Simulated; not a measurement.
# Quasiparticle gap of P (layers cut from the bulk crystal), part 2 of 2

Wanted: the fundamental gap of P (layers cut from the bulk crystal) with a many-body correction, and what it costs.

HSE06, then G0W0 on it, plane waves, PAW. Known limits of the many-body steps: not at the basis limit; coarse mesh for a sheet.

So far. Step 2 (The starting point: HSE06): The gap is direct, at Γ.

In doubt: masses and optical values from hybrid runs of this build are listed as unsure, which bears on the screening that GW takes from such a start.

### 3. One-shot GW

Now the one-shot GW correction: screening in the RPA, then the self-energy of the levels asked for.

This step: G0W0 on HSE06, plane waves, PAW.

File input.yaml:

```yaml
crystal:
  lattice:
    - [4.4396593299, 0.0, 0.0]
    - [0.0, 3.2973472277, 0.0]
    - [0.0, 0.0, 27.4]
  atoms:
    - { symbol: P, position: [0.4175149717, 0.3983795, 0.4612761587] }
    - { symbol: P, position: [0.0824850283, 0.8983795, 0.4612761587] }
    - { symbol: P, position: [0.9175149717, 0.8983795, 0.5387238413] }
    - { symbol: P, position: [0.5824850283, 0.3983795, 0.5387238413] }
  periodic: [true, true, false]
kpoints:
  mp_grid: { grid: [6, 8, 1] }
hamiltonian:
  xc: hse06
  pseudopotentials: { kind: paw, paw: { folder: "./paw" } }
scf:
  occupations: { method: fixed }
gw:
  n_empty_bands: 302
  ecut_chi: 48.0
  qp_bands: [v2, c2]
  qp_kpoints: band_edges
  screening: { model: contour_deformation }
```

Launch:

```sh
$ dft run input.yaml --threads 3 --pin off --max-ram 92160MiB --backend cuda --events-out ev --progress --plain --runs-dir out --devices 1 --max-vram 13GiB
```

Numbers of over 12 decimals in the logs are rounded to 6 here.

The log of the run:

```text
GPUs: using 1 of 1 available (devices: 1).
[...]
GPU FFT provider: cuFFT
GPU libraries: cuBLAS 13.8.2, cuFFT 12.4.0, cuSOLVER 12.3.4
Crystal: 4 atoms, lattice volume = 401.111 Å³
Basis set: ecut = 420 eV, 7891 PW (Γ)
Bands: 14, of which v1, the nominal top of the filled ones, is band 10 counted from 1 (9 counted from 0)
Symmetry: 8 space group operations
[...]
k-points: 20 of 48
[...]
GPU buffer pool allocated for 138240 grid points (all kernels)
[...]
SCF iter   3: F=—  HF=-3022.626640 eV  |F-HF|=—  |Δ(HF+E_count)|=   2.33e-2  Δρ=1.06e-3  dr2=1.58e-2  ethr=6.52e-5  ⟨swp⟩=4.1  Hψ=1541  notcnv=0  defer=1
eigensolver tolerance schedule calibrated: the retry pair's looser diagonalisation under-reported the residual by θ = 0.17 (0.16/decade); ethr = c·dr2/N_el runs at the constant in force after the calibration composes with the one it found (an armed cap, an earlier calibration), c = 4.1e-2
SCF iter   4: F=—  HF=-3022.622821 eV  |F-HF|=—  |Δ(HF+E_count)|=   3.82e-3  Δρ=4.10e-4  dr2=2.14e-3  ethr=3.25e-5  ⟨swp⟩=3.9  Hψ=898  notcnv=0
[...]
SCF iter   6: F=-3022.622285 eV  HF=-3022.622285 eV  |F-HF|=1.59e-7  |Δ(HF+E_count)|=   2.84e-6  Δρ=2.20e-5  dr2=1.61e-6  ethr=1.33e-7  ⟨swp⟩=4.3  Hψ=1073  notcnv=0  defer=1
SCF 1 stopped early in 6 iterations: F = -3022.622285 eV  dr2 = 1.61e-6
[...]
GPU FFT provider: cuFFT
GPU libraries: cuBLAS 13.8.2, cuFFT 12.4.0, cuSOLVER 12.3.4
[...]
GPU buffer pool allocated for 138240 grid points (all kernels)
[...]
Frozen-core exchange: fock
SCF iter   1: F=—  HF=-3024.417121 eV  |F-HF|=—  |Δ(HF+E_count)|=         —  Δρ=1.83e-3  dr2=1.34e-2  ethr=8.04e-8  ⟨swp⟩=10.8  Hψ=2351  notcnv=0
[...]
SCF iter   6: F=-3024.420788 eV  HF=-3024.420788 eV  |F-HF|=3.79e-8  |Δ(HF+E_count)|=   1.39e-5  Δρ=5.43e-6  dr2=2.85e-6  ethr=8.04e-8  ⟨swp⟩=3.0  Hψ=846  notcnv=0
SCF 2 stopped early in 6 iterations: F = -3024.420788 eV  dr2 = 2.85e-6
[...]
hybrid outer 1: dexx = +1.109e-2 eV, tail = 6.25e-6 eV
GPU FFT provider: cuFFT
GPU libraries: cuBLAS 13.8.2, cuFFT 12.4.0, cuSOLVER 12.3.4
GPU buffer pool allocated for 138240 grid points (all kernels)
[...]
Frozen-core exchange: fock
SCF iter   1: F=—  HF=-3024.420702 eV  |F-HF|=—  |Δ(HF+E_count)|=         —  Δρ=1.07e-5  dr2=5.80e-7  ethr=1.56e-7  ⟨swp⟩=3.2  Hψ=684  notcnv=0
[...]
SCF iter   2: F=-3024.420702 eV  HF=-3024.420702 eV  |F-HF|=3.07e-8  |Δ(HF+E_count)|=   9.80e-8  Δρ=2.63e-6  dr2=8.58e-8  ethr=1.96e-10  ⟨swp⟩=2.8  Hψ=1668  notcnv=0  defer=1
SCF 3 converged in 2 iterations: F = -3024.420702 eV  dr2 = 8.58e-8
[...]
NSCF: frozen V_eff on 20 k-points
Exchange-term sweep: 0 of 20 (spin, k) points
Exchange-term sweep: 1 of 20 (spin, k) points
Exchange-term sweep: 2 of 20 (spin, k) points
Exchange-term sweep: 3 of 20 (spin, k) points
Exchange-term sweep: 4 of 20 (spin, k) points
Exchange-term sweep: 5 of 20 (spin, k) points
Exchange-term sweep: 6 of 20 (spin, k) points
Exchange-term sweep: 7 of 20 (spin, k) points
Exchange-term sweep: 8 of 20 (spin, k) points
Exchange-term sweep: 9 of 20 (spin, k) points
Exchange-term sweep: 10 of 20 (spin, k) points
Exchange-term sweep: 11 of 20 (spin, k) points
Exchange-term sweep: 12 of 20 (spin, k) points
Exchange-term sweep: 13 of 20 (spin, k) points
Exchange-term sweep: 14 of 20 (spin, k) points
Exchange-term sweep: 15 of 20 (spin, k) points
Exchange-term sweep: 16 of 20 (spin, k) points
Exchange-term sweep: 17 of 20 (spin, k) points
Exchange-term sweep: 18 of 20 (spin, k) points
Exchange-term sweep: 19 of 20 (spin, k) points
Exchange-term sweep: 20 of 20 (spin, k) points
G₀W₀ screening: q 1/20
[... further progress lines ...]
[...]
Free energy (F): -3024.420702 eV
Frozen-core exchange: fock
[...]
Internal energy: -3024.420702 eV  (E = F + TS)
E sigma→0 (E₀):  -3024.420702 eV
Fermi energy:    -5.348571 eV
[...]
--- Band table (eV; the first three rows and the last of 20) ---
  k-point 0: bands = [... 6 lower, -9.1396, -7.4014, -7.2756, -5.3486, -3.9522, -3.0718]
  k-point 1: bands = [... 6 lower, -10.0629, -8.1573, -7.3108, -5.4185, -3.7552, -2.0074]
  k-point 2: bands = [... 6 lower, -9.8283, -8.6037, -7.2301, -5.8671, -3.4041, -3.1791]
  k-point 19: bands = [... 6 lower, -10.7140, -10.7140, -6.8083, -6.8083, -2.1621, -2.1621]
  the weakly bound empty levels are not read free of the cell's end (exact_exchange)
  guard bands above this table: 2 of the run's 14 bands. The solve was not asked for them (output.publish_guard_bands: true or output.eigenvalues: true publishes all)
--- G₀W₀: contour deformation, 6 samples at zero and on the imaginary axis and 1 off it, 48 q-points, 302 empty bands' worth ---
  eigenvalues of the whole cell's RPA ε∞ on this k-mesh (on a slab, of 1 + 4πα/V) = 1.1542, 2.6673, 3.2094; static W/v taken at q = 0 is 0.557216
  gw.qp_kpoints: band_edges: 10 of 20 stored k-points solved, in 1 pass; an edge of the gap read off the rows below is read off those points alone
    valence top: of the k-points left out ik 11 came nearest to being solved in a further pass, in band 10 (counted from 1, as in the quasiparticle table): it holds the edge there only if its correction is more favourable than any solved in that band by at least 0.678 eV; those differ by 0.078 eV
    conduction bottom: of the k-points left out ik 4 came nearest to being solved in a further pass, in band 11 (counted from 1, as in the quasiparticle table): it holds the edge there only if its correction is more favourable than any solved in that band by at least 0.590 eV; those differ by 0.140 eV
    ik  band        ε_KS         Σx   Σc(E_QP)       V_xc       Z   E_QP_lin       E_QP  E_QP is
     0     9     -7.2756   -16.9783     1.6230   -15.4480  0.7598    -7.1831    -7.1829  root
     0    10     -5.3486   -15.3329     1.1497   -14.1350  0.7611    -5.3967    -5.3966  root
     0    11     -3.9522    -7.3705    -2.8762   -10.7661  0.7744    -3.4245    -3.4329  root
     0    12     -3.0718    -7.6294    -3.5253   -11.7597  0.7723    -2.4539    -2.4668  root
     1     9     -7.3108   -14.9830     1.8126   -13.0428  0.7388    -7.4391    -7.4385  root
     1    10     -5.4185   -15.6252     1.2243   -14.3653  0.7597    -5.4541    -5.4540  root
     1    11     -3.7552    -7.3280    -2.9480   -10.7982  0.7733    -3.2245    -3.2332  root
     1    12     -2.0074    -8.4323    -3.7027   -12.7595  0.7519    -1.3674    -1.3829  root
     2     9     -7.2301   -15.3913     1.8132   -13.4898  0.7417    -7.3186    -7.3184  root
     2    10     -5.8671   -15.7469     1.3590   -14.3543  0.7551    -5.9008    -5.9008  root
     2    11     -3.4041    -7.9327    -3.2858   -11.7902  0.7701    -2.8216    -2.8325  root
     2    12     -3.1791    -7.2593    -3.1511   -10.9399  0.7692    -2.6403    -2.6497  root
     3     9     -7.5585   -15.4822     1.8123   -13.6120  0.7353    -7.6165    -7.6164  root
     3    10     -6.7334   -15.5799     1.5715   -13.9608  0.7448    -6.7811    -6.7810  root
     3    11     -3.6375    -7.6578    -3.0882   -11.2726  0.7738    -3.1021    -3.1109  root
     3    12     -2.8477    -7.0381    -3.4880   -11.0524  0.7703    -2.3121    -2.3216  root
     5     9     -6.5951   -15.4459     1.5586   -13.8035  0.7495    -6.6792    -6.6789  root
     5    10     -6.2443   -14.9935     1.2918   -13.6352  0.7514    -6.3108    -6.3106  root
     5    11     -3.2098    -7.3391    -2.8945   -10.7346  0.7710    -2.7001    -2.7089  root
     5    12     -2.9254    -7.5098    -3.5826   -11.6953  0.7718    -2.3094    -2.3225  root
     9     9     -7.0746   -15.6415     1.7581   -13.8228  0.7415    -7.1353    -7.1352  root
     9    10     -7.0746   -15.6415     1.7581   -13.8228  0.7415    -7.1353    -7.1352  root
     9    11     -3.3787    -7.4081    -3.3144   -11.2610  0.7728    -2.8307    -2.8403  root
     9    12     -3.3787    -7.4081    -3.3144   -11.2610  0.7728    -2.8307    -2.8403  root
    10     9     -7.5368   -15.3992     1.8806   -13.4690  0.7250    -7.5866    -7.5863  root
    10    10     -5.6636   -15.9418     1.3129   -14.6121  0.7617    -5.6804    -5.6804  root
    10    11     -2.6734    -7.6753    -3.4360   -11.7017  0.7688    -2.0702    -2.0831  root
    10    12     -2.6293    -9.1446    -3.5665   -13.3923  0.7680    -1.9310    -1.9481  root
    13     9     -7.4557   -15.2487     1.8772   -13.2782  0.7342    -7.5492    -7.5489  root
    13    10     -6.5958   -15.6400     1.6540   -13.9229  0.7471    -6.6590    -6.6588  root
    13    11     -2.7476    -7.6767    -3.3906   -11.6212  0.7675    -2.1826    -2.1936  root
    13    12     -1.9241    -7.1284    -3.5686   -11.2460  0.7584    -1.3636    -1.3751  root
    16     9     -6.3527   -16.0497     1.4934   -14.5545  0.7558    -6.3544    -6.3544  root
    16    10     -6.3527   -16.0497     1.4934   -14.5545  0.7558    -6.3544    -6.3544  root
    16    11     -1.7595    -8.5243    -3.7555   -12.9210  0.7546    -1.1017    -1.1183  root
    16    12     -1.7595    -8.5243    -3.7555   -12.9210  0.7546    -1.1017    -1.1183  root
    19     9     -6.8083   -15.5801     1.7494   -13.7507  0.7433    -6.8886    -6.8883  root
    19    10     -6.8083   -15.5801     1.7494   -13.7507  0.7433    -6.8886    -6.8883  root
    19    11     -2.1621    -7.1625    -3.4710   -11.1862  0.7643    -1.5977    -1.6095  root
    19    12     -2.1621    -7.1625    -3.4710   -11.1862  0.7643    -1.5977    -1.6095  root
```

The job ended after 3.4 min (1 × NVIDIA H100 80GB HBM3 (shared by 6 runs) with 3 threads of AMD EPYC 7R13 (Zen 3), shared host; peak memory 2.7 GiB).

Numbers from this step:

```yaml
bands_summed: 312
plane_waves_in_the_screening_matrix: 309
q_points_in_the_mesh: 48
g0w0_gap_on_the_mesh: 1.964 eV
k_of_the_valence_top: 0, 0, 0
k_of_the_conduction_bottom: 0, 0, 0
starting_gap_on_the_mesh: 1.396 eV
z_at_the_valence_top: 0.7611
z_at_the_conduction_bottom: 0.7744
least_direct_g0w0_gap_on_the_computed_points: 1.964 eV
```

The gap on the mesh goes from 1.40 eV to 1.96 eV, a correction of +0.57 eV. Between the two edge states, bare exchange in place of the xc potential would open the gap by 4.59 eV, and correlation takes back 4.03 eV.

Limits: finite bands, cutoff and mesh; coarse mesh for a sheet. v1 is the top filled band, c1 the lowest empty one. Levels before and after the correction, in eV, zero at the valence-band top of each column:

```tsv
	conduction bottom	valence top
HSE06	1.40	0.00
G0W0	1.96	0.00
```

```tsv
	level	occupation	energy (eV)
HSE06	Γ v2	2	-1.927
HSE06	Γ v1	2	0.000
HSE06	Γ c1	0	1.396
HSE06	Γ c2	0	2.277
G0W0	Γ v2	2	-1.786
G0W0	Γ v1	2	0.000
G0W0	Γ c1	0	1.964
G0W0	Γ c2	0	2.930
```

The parts of the quasiparticle energy at the two band edges (eV; QP = start + Σx + Σc − Vxc):

```tsv
run	edge	start	Σx	Σc	Vxc	Z	QP
G0W0	valence top	-5.35	-15.33	1.15	-14.13	0.76	-5.40
G0W0	conduction bottom	-3.95	-7.37	-2.88	-10.77	0.77	-3.43
```

For a hybrid start, Vxc holds its share of exact exchange.

### 4. Results

| Quantity | Value |
| --- | --- |
| HSE06 gap | 1.41 eV, direct |
| G0W0 gap on the mesh | 1.96 eV, from k = Γ to k = Γ |
| GW settings | 6×8×1 mesh, 302 empty bands, screening to 48 eV |
| known limits | not at the basis limit; coarse mesh for a sheet |

**Reading.** The correction moves the gap on the mesh from 1.40 eV to 1.96 eV (+0.57 eV): the valence edge shifts by −0.05 eV and the conduction edge by +0.52 eV on the run's own scale; in a sheet such absolute shifts are far from their band limit. Z is 0.76 and 0.77 at the edges, as usual for well-defined quasiparticles. The GW step took 3.4 min, about 5.2 times the 39 s of the HSE06 step. Bands and cutoff are finite, so the gap is not at the basis limit. The miss can reach some tenths of an eV and take either sign; the mesh is an error of its own. The mesh in the plane is coarse for a sheet; gap and any exciton binding can still move on denser ones.

[Paths, hosts, dates, memory and timing lines, banners, echoed tables and standing remarks are left out of the program output.]

[Logs are printed without paths, hosts, clocks, repeated set-up lines and the standing remarks that a program may print on its own settings, such as how far it seeks lower states.]

[Runs of the session that timed out or met a known fault of the program may be left out.]

[Cells called generated may have been cut or substituted from an entry of the Crystallography Open Database or the Materials Project.]

[Hosts, paths, dates, database ids (printed as entryN), source tags and the programs' standing remarks are cut or masked in the printed files.]
